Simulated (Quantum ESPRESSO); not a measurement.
# CsI (Pm-3m): functionals and potentials for phonons, part 4 of 4

Aim: how far do the phonons of CsI (Pm-3m) hang on the functional and the potentials?

Quantum ESPRESSO 7.5; DFT LDA, scalar-relativistic, plane waves, PseudoDojo norm-conserving pseudopotentials.

So far, highest optical zone-centre mode (no LO-TO term) (cm⁻¹): step 6 (modes with the sum rule) 67.8; step 11 (PBE PseudoDojo norm-conserving, cell volume +19.1 %) 46.2.

### 14. Relaxing the cell and atoms, PBEsol, PseudoDojo NC

The potential files change with the level, under the same file names as before.

This step: DFT PBEsol, scalar-relativistic, plane waves, PseudoDojo norm-conserving pseudopotentials (Quantum ESPRESSO 7.5).

Input file relax.in:

```
&control
   calculation = 'vc-relax'
   prefix = 'x'
   outdir = './tmp'
   pseudo_dir = './pseudo'
   tprnfor = .true.
   tstress = .true.
   forc_conv_thr = 2.0d-05
   etot_conv_thr = 1.0d-07
   nstep = 40
/
&system
   ibrav = 0
   nat = 2
   ntyp = 2
   ecutwfc = 84
   occupations = 'fixed'
   nbnd = 10
/
&electrons
   conv_thr = 1.0d-11
   mixing_beta = 0.7
   electron_maxstep = 100
/
&ions
/
&cell
   press_conv_thr = 0.2
/
ATOMIC_SPECIES
 Cs    132.9055  Cs.upf
 I     126.9045  I.upf
CELL_PARAMETERS angstrom
     4.402551278    0.000000000    0.000000000
     0.000000000    4.402551278    0.000000000
     0.000000000    0.000000000    4.402551278
ATOMIC_POSITIONS crystal
 Cs     0.000000000   0.000000000   0.000000000
 I      0.500000000   0.500000000   0.500000000
K_POINTS automatic
 4 4 4 0 0 0
```

On the command line:

```bash
$ OMP_NUM_THREADS=1 mpirun -n 4 pw.x -nk 4 -in relax.in > relax.out
```

Output:

```text
[banners, grids, parts of the stress and lines that vanish by symmetry left out]
[banner, memory and clock lines left out]
Program PWSCF v.7.5

[...]
kinetic-energy cutoff     =      84.0000  Ry
     charge density cutoff     =     336.0000  Ry
     scf convergence threshold =      1.0E-11
[...]
energy convergence thresh.=      1.0E-07
     force convergence thresh. =      2.0E-05
     press convergence thresh. =      2.0E-01
     Exchange-correlation= PBESOL
                           (   1   4  10   8   0   0   0)
[...]
48 Sym. Ops., with inversion, found
[...]
number of k points=    10
[...]
c_bands:  1 eigenvalues not converged
[...]
End of self-consistent calculation
[...]
highest occupied, lowest unoccupied level (ev):     3.9999    7.8929
!    total energy              =     -72.87011110 Ry
[...]
charge density cutoff     =     336.0000  Ry
     scf convergence threshold =      1.0E-13
[...]
press convergence thresh. =      2.0E-01
     Exchange-correlation= PBESOL
                           (   1   4  10   8   0   0   0)
[...]
48 Sym. Ops., with inversion, found
[...]
number of k points=    10
[...]
c_bands:  1 eigenvalues not converged
[...]
End of self-consistent calculation
[...]
highest occupied, lowest unoccupied level (ev):     3.3614    7.1983
!    total energy              =     -72.87158384 Ry
[...]
convergence has been achieved in  11 iterations
[...]
atom    1 type  1   force =     0.00000000    0.00000000    0.00000000
     atom    2 type  2   force =     0.00000000    0.00000000    0.00000000
     Total force =     0.000000     Total SCF correction =     0.000000
[...]
total   stress  (Ry/bohr**3)                   (kbar)     P=       -0.00
[...]
XML data file, charge density, pseudopotentials, collected wavefunctions
```

Wall time 52 s (4 MPI ranks of Intel Xeon at 2.70GHz, shared host); 3.4 min of CPU time.

Relaxation path:

```
step  energy less that of the first step (eV)  largest force (eV/Å)  pressure (GPa)  volume (Å³)
   1                                   0.0000                0.0000            1.09        85.33
   2                                  -0.0031                0.0000            0.99        85.81
   3                                  -0.0062                0.0000            0.89        86.34
   4                                  -0.0102                0.0000            0.73        87.13
   5                                  -0.0149                0.0000            0.51        88.33
   6                                  -0.0190                0.0000            0.21        90.15
   7                                  -0.0199                0.0000            0.01        91.50
   8                                  -0.0199                0.0000            0.00        91.61
   9                                  -0.0199                0.0000            0.00        91.61
  10                                  -0.0200                0.0000            0.00        91.61
```

```
conventional cell, symmetrised  before  after  change
                         a (Å)   4.403  4.508  +2.4 %
                         b (Å)   4.403  4.508  +2.4 %
                         c (Å)   4.403  4.508  +2.4 %
              volume (Å³/atom)   42.67  45.80  +7.4 %
```

The relaxed structure:

```
CELL_PARAMETERS angstrom
4.50793 0.00000 0.00000
0.00000 4.50793 0.00000
0.00000 0.00000 4.50793
ATOMIC_POSITIONS crystal
Cs 0.00000 0.00000 0.00000
I 0.50000 0.50000 0.50000
```

Read from the output:

```
volume per atom   : 45.80 Å³
pressure          : 0 GPa
gap on the k-mesh : 3.837 eV
```

The volume changes by +7.4 % from the cell with which this run began.

### 15. Self-consistent run for the response, PBEsol, PseudoDojo NC

Input file scf.in:

```
&control
   calculation = 'scf'
   prefix = 'x'
   outdir = './tmp'
   pseudo_dir = './pseudo'
   tprnfor = .true.
   tstress = .true.
/
&system
   ibrav = 0
   nat = 2
   ntyp = 2
   ecutwfc = 70.0
   occupations = 'fixed'
   nbnd = 10
/
&electrons
   conv_thr = 1.0d-12
   mixing_beta = 0.7
   electron_maxstep = 100
/
ATOMIC_SPECIES
 Cs    132.9055  Cs.upf
 I     126.9045  I.upf
CELL_PARAMETERS angstrom
     4.507931366    0.000000000    0.000000000
     0.000000000    4.507931366    0.000000000
     0.000000000    0.000000000    4.507931366
ATOMIC_POSITIONS crystal
 Cs     0.000000000   0.000000000   0.000000000
 I      0.500000000   0.500000000   0.500000000
K_POINTS automatic
 4 4 4 0 0 0
```

On the command line:

```bash
$ OMP_NUM_THREADS=1 mpirun -n 4 pw.x -nk 4 -in scf.in > scf.out
```

Output:

```text
[banners, grids, parts of the stress and lines that vanish by symmetry left out]
[banner, memory and clock lines left out]
Program PWSCF v.7.5

[...]
kinetic-energy cutoff     =      70.0000  Ry
     charge density cutoff     =     280.0000  Ry
     scf convergence threshold =      1.0E-12
[...]
Exchange-correlation= PBESOL
                           (   1   4  10   8   0   0   0)
[...]
48 Sym. Ops., with inversion, found
[...]
number of k points=    10
[...]
End of self-consistent calculation
[...]
highest occupied, lowest unoccupied level (ev):     3.3614    7.1983
!    total energy              =     -72.87156034 Ry
[...]
convergence has been achieved in  12 iterations
[...]
atom    1 type  1   force =     0.00000000    0.00000000    0.00000000
     atom    2 type  2   force =     0.00000000    0.00000000    0.00000000
     Total force =     0.000000     Total SCF correction =     0.000000
[...]
total   stress  (Ry/bohr**3)                   (kbar)     P=       -0.02
[...]
XML data file, charge density, pseudopotentials, collected wavefunctions
```

Run time: 7.1 s. Hardware: 4 MPI ranks; 27 s of CPU time.

This step gave:

| Quantity | Value |
| --- | --- |
| pressure | -0.002 GPa |

### 16. Zone-centre response, PBEsol, PseudoDojo NC

It starts from a fresh copy of the ground state of step 15.

Input file ph.in:

```
phonons
&inputph
   prefix = 'x'
   outdir = './tmp'
   fildyn = 'g.dyn'
   tr2_ph = 1.0d-18
   epsil = .true.
/
0.000000000000 0.000000000000 0.000000000000
```

On the command line:

```bash
$ OMP_NUM_THREADS=1 mpirun -n 4 ph.x -nk 4 -in ph.in > ph.out
```

Output:

```text
[banners, grids, parts of the stress and lines that vanish by symmetry left out]
[banner, memory and clock lines left out]
Program PHONON v.7.5

[...]
Exchange-correlation= PBESOL
                           (   1   4  10   8   0   0   0)
[...]
kinetic-energy cut-off    =      70.0000  Ry
     charge density cut-off    =     280.0000  Ry
     convergence threshold     =      1.0E-18
[...]
Exchange-correlation= PBESOL
                           (   1   4  10   8   0   0   0)
[...]
q = (   0.0000000   0.0000000   0.0000000 )
     49 Sym.Ops. (with q -> -q+G )
     G cutoff =  514.6958  (  48885 G-vectors)     FFT grid: ( 45, 45, 45)
     number of k points=    10
[...]
Mode symmetry, O_h (m-3m)  point group:
[...]
Dielectric constant
[...]
End of electric fields calculation
          Dielectric constant in cartesian axis
          (       3.589675334       0.000000000       0.000000000 )
[...]
Ey  (        0.00000        1.32411        0.00000 )
      Ez  (        0.00000        0.00000        1.32411 )
           atom    2  I     Mean Z*:       -1.38366
      Ex  (       -1.38366        0.00000        0.00000 )
      Ey  (        0.00000       -1.38366        0.00000 )
      Ez  (        0.00000        0.00000       -1.38366 )
          Effective charges Sum: Mean:       -0.05954
[...]
Effective charges (d Force / dE) in cartesian axis with asr applied:
           atom    1  Cs    Mean Z*:        1.35389
[...]
atom    2  I     Mean Z*:       -1.35389
[...]
q = (    0.000000000   0.000000000   0.000000000 )
[...]
freq (    1) =      -0.052290 [THz] =      -1.744201 [cm-1]
     freq (    2) =      -0.052290 [THz] =      -1.744201 [cm-1]
     freq (    3) =      -0.052290 [THz] =      -1.744201 [cm-1]
     freq (    4) =       1.732987 [THz] =      57.806209 [cm-1]
     freq (    5) =       1.732987 [THz] =      57.806209 [cm-1]
     freq (    6) =       1.732987 [THz] =      57.806209 [cm-1]
[...]
Mode symmetry, O_h (m-3m)  point group:
     freq (   1-   3) =         -1.7  [cm-1]   --> T_1u G_15  G_4- I
     freq (   4-   6) =         57.8  [cm-1]   --> T_1u G_15  G_4- I
```

Elapsed: 73 s, on 4 MPI ranks; 4.8 min of CPU time.

This step gave:

```yaml
miss_of_the_charge_sum_rule: 0.05955 e
largest_acoustic_frequency_at_the_zone_centre_before_the_sum_rule: -1.74 cm⁻¹
highest_optical_zone_centre_mode_no_lo_to_term: 57.81 cm⁻¹
lowest_optical_zone_centre_mode: 57.81 cm⁻¹
mean_high_frequency_dielectric_constant: 3.590
largest_born_charge_in_size_third_of_the_trace: 1.384 e
```

Born charge (rows field, columns displacement), before the sum rule (e), principal values of the symmetric part by kind of site:

```
atom  atoms with these values    low  middle   high   mean
 Cs1                        1   1.32    1.32   1.32   1.32
  I2                        1  -1.38   -1.38  -1.38  -1.38
```

In full for Cs1:

```
1.32 0.00 0.00
0.00 1.32 0.00
0.00 0.00 1.32
```

The acoustic modes at Γ come out as far as 1.7 cm⁻¹ from zero, where they should vanish, a small numerical error; the Born charges miss their sum rule by 0.060 e, too much: mesh or cutoff is short for the field response.

### 17. Zone-centre analysis, PBEsol, PseudoDojo NC

Input file dynmat.in:

```
&input
   fildyn = 'g.dyn'
   asr = 'simple'
   fileig = 'dynmat.eig'
   lperm = .true.
/
```

On the command line:

```bash
$ dynmat.x -in dynmat.in > dynmat.out
```

Output:

```text
[banners, grids, parts of the stress and lines that vanish by symmetry left out]
[banner, memory and clock lines left out]
Program DYNMAT v.7.5

     Reading Dynamical Matrix from file g.dyn
     ...Force constants read
     ...epsilon and Z* read
     A direction for q was not specified:TO-LO splitting will be absent

     Polarizability (A^3 units)
     multiply by 0.536704 for Clausius-Mossotti correction
        18.878494    0.000000    0.000000
         0.000000   18.878494    0.000000
[...]
IR activities are in (D/A)^2/amu units

# mode   [cm-1]    [THz]      IR
    1     -0.00   -0.0000    0.0000
    2      0.00    0.0000    0.0000
    3      0.00    0.0000    0.0000
    4     57.83    1.7338    0.6514
    5     57.83    1.7338    0.6514
    6     57.83    1.7338    0.6514

Electronic dielectric permittivity tensor (relative, adimensional)
[...]
... with zone-center polar mode contributions
[...]
-0.000000    8.124447   -0.000000
        -0.000000   -0.000000    8.124447
```

Run time: 0.7 s. Hardware: 1 thread.

Read from the output:

* highest optical zone-centre mode (no LO-TO term): 57.83 cm⁻¹
* lowest optical zone-centre mode: 57.83 cm⁻¹
* mean static dielectric constant: 8.124

Unit eigenvectors of the mass-weighted matrix after the sum rule; no LO-TO term. The modes at Γ (shares of kinetic energy by element, %):

```
mode  frequency (cm⁻¹)  symmetry  Cs %  I %
   1               0.0  acoustic    51   49
   2               0.0  acoustic    51   49
   3               0.0  acoustic    51   49
   4              57.8       T1u    49   51
   5              57.8       T1u    49   51
   6              57.8       T1u    49   51
```

With PBEsol and PseudoDojo NC the highest optical mode lies at 58 cm⁻¹, -14.7 % from the first level, in a cell 7.4 % larger.

### 18. Check by a frozen phonon, PBEsol, PseudoDojo NC

The atoms are moved along one mode, by 0.015 Å at most in any Cartesian component, and the restoring forces give its frequency without the response code: a check of the response kernel of this functional.

Input file frozen.in:

```
&control
   calculation = 'scf'
   prefix = 'x'
   outdir = './tmp'
   pseudo_dir = './pseudo'
   tprnfor = .true.
/
&system
   ibrav = 0
   nat = 2
   ntyp = 2
   ecutwfc = 70.0
   occupations = 'fixed'
   nbnd = 10
/
&electrons
   conv_thr = 1.0d-11
   mixing_beta = 0.7
   electron_maxstep = 100
/
ATOMIC_SPECIES
 Cs    132.9055  Cs.upf
 I     126.9045  I.upf
CELL_PARAMETERS angstrom
     4.507931366    0.000000000    0.000000000
     0.000000000    4.507931366    0.000000000
     0.000000000    0.000000000    4.507931366
ATOMIC_POSITIONS crystal
 Cs    -0.003177375   0.000000000   0.000000000
 I      0.503327469   0.500000000   0.500000000
K_POINTS automatic
 4 4 4 0 0 0
```

On the command line:

```bash
$ OMP_NUM_THREADS=1 mpirun -n 4 pw.x -nk 4 -in frozen.in > frozen.out
```

Output:

```text
[banners, grids, parts of the stress and lines that vanish by symmetry left out]
[banner, memory and clock lines left out]
Program PWSCF v.7.5

[...]
kinetic-energy cutoff     =      70.0000  Ry
     charge density cutoff     =     280.0000  Ry
     scf convergence threshold =      1.0E-11
[...]
Exchange-correlation= PBESOL
                           (   1   4  10   8   0   0   0)
[...]
8 Sym. Ops. (no inversion) found
[...]
number of k points=    18
[...]
End of self-consistent calculation
[...]
highest occupied, lowest unoccupied level (ev):     3.3611    7.1983
!    total energy              =     -72.87153511 Ry
[...]
convergence has been achieved in  10 iterations
[...]
atom    1 type  1   force =     0.00091092    0.00000000    0.00000000
     atom    2 type  2   force =    -0.00091092    0.00000000    0.00000000
     Total force =     0.001288     Total SCF correction =     0.000000

     XML data file, charge density, pseudopotentials, collected wavefunctions
```

The job ended after 8.3 s (4 MPI ranks; 32 s of CPU time).

This step gave:

```yaml
frequency_from_the_forces: 57.8 cm⁻¹
frequency_from_linear_response: 57.8 cm⁻¹
```

The forces give 57.8 cm⁻¹ against 57.8 cm⁻¹ from linear response after the sum rule.

### 19. The LO-TO splitting (0 0 1)

Input file dynmat.in:

```
&input
   fildyn = 'g.dyn'
   asr = 'simple'
   fileig = 'dynmat.eig'
   q(1) = 0.0
   q(2) = 0.0
   q(3) = 1.0
/
```

On the command line:

```bash
$ dynmat.x -in dynmat.in > dynmat.out
```

Output:

```text
[banner, memory and clock lines left out]
Program DYNMAT v.7.5

     Reading Dynamical Matrix from file g.dyn
     ...Force constants read
     ...epsilon and Z* read

     Polarizability (A^3 units)
     multiply by 0.536704 for Clausius-Mossotti correction
        18.878494    0.000000    0.000000
         0.000000   18.878494    0.000000
         0.000000    0.000000   18.878494

     IR activities are in (D/A)^2/amu units

# mode   [cm-1]    [THz]      IR
    1      0.00    0.0000    0.0000
    2      0.00    0.0000    0.0000
    3      0.00    0.0000    0.0000
    4     57.83    1.7338    0.6514
    5     57.83    1.7338    0.6514
    6     87.00    2.6083    0.6514
```

Run time: 0.66 s. Hardware: 1 thread.

Read from the output:

| Property | Result |
| --- | --- |
| highest mode moved by the LO-TO term | 87 cm⁻¹ |

Zone-centre frequencies as printed; negative means imaginary. Modes:

```
mode  frequency (cm⁻¹)
   1                 0
   2                 0
   3                 0
   4             57.83
   5             57.83
   6                87
```

The field moves one mode, from 58 to 87 cm⁻¹; the others stay.

### 20. The ladder

Simple sum rule. Levels:

```
functional                  potentials  ecutwfc (Ry)  k mesh  volume (Å³/atom)  pressure (GPa)  gap (eV)  optical mode 1 (cm⁻¹)  optical mode 2 (cm⁻¹)  optical mode 3 (cm⁻¹)  mean ε∞  CPU time (s)
       LDA  PseudoDojo norm-conserving            70   4x4x4             42.67               0     3.802                   67.8                   67.8                   67.8    3.826         245.2
       PBE  PseudoDojo norm-conserving            70   4x4x4              50.8               0     3.679                  46.25                  46.25                  46.25    3.265         362.5
    PBEsol  PseudoDojo norm-conserving            70   4x4x4              45.8               0     3.837                  57.83                  57.83                  57.83     3.59         315.8
```

### 21. What came out

| Property | Result |
| --- | --- |
| space group after relaxation | Pm-3m |
| volume per atom | 42.7 Å³ |
| gap on the k-mesh | 3.80 eV |
| highest optical zone-centre mode (no LO-TO term) | 67.8 cm⁻¹ |
| highest mode moved by the LO-TO term (probably not converged in the k mesh) | 94.2 cm⁻¹ |
| mean high-frequency dielectric constant (probably not converged in the k mesh) | 3.83 |
| largest Born charge in size (third of the trace) (probably not converged in the k mesh) | 1.40 e |
| mean static dielectric constant (probably not converged in the k mesh) | 7.39 |
| imaginary optical modes at the zone centre, first level (no q mesh in this session) | none |
| highest listed optical mode, LDA with PseudoDojo NC | 67.8 cm⁻¹ |
| highest listed optical mode, PBE with PseudoDojo NC | 46.25 cm⁻¹ |
| highest listed optical mode, PBEsol with PseudoDojo NC | 57.83 cm⁻¹ |

What this shows: Counted from their means, the levels span 17.5 % in volume and 37.6 % in the highest listed mode. Levels with a larger cell give a softer mode. ε∞ runs from 3.265 to 3.826 over the levels. At the LDA level the optical modes of CsI (Pm-3m) at the zone centre (no LO-TO term) lie at 68 cm⁻¹. Along the directions run, the highest mode that the macroscopic field moves lies at 94 cm⁻¹. Lattice motion raises the mean dielectric constant from 3.826 to 7.391. The Born charges miss their sum rule by 0.075 e, a sign that the k mesh or the cutoff is short for the field response. ε∞, the Born charges and what follows from them are probably not converged in the k mesh. The Lyddane-Sachs-Teller relation holds: (ωLO/ωTO)² is 1.93 and ε₀/ε∞ is 1.93. These are harmonic frequencies at zero temperature: anharmonic shifts and linewidths and thermal expansion are left out. Spin-orbit coupling is left out, which can matter for the heavy elements here.

[Host names and launcher messages were left out of these logs when they were recorded.]

[Logs are printed without paths, hosts, clocks, repeated set-up lines and the standing remarks that a program may print on its own settings, such as how far it seeks lower states.]

[Hosts, paths, dates, database ids (printed as entryN), source tags and the programs' standing remarks are cut or masked in the printed files.]
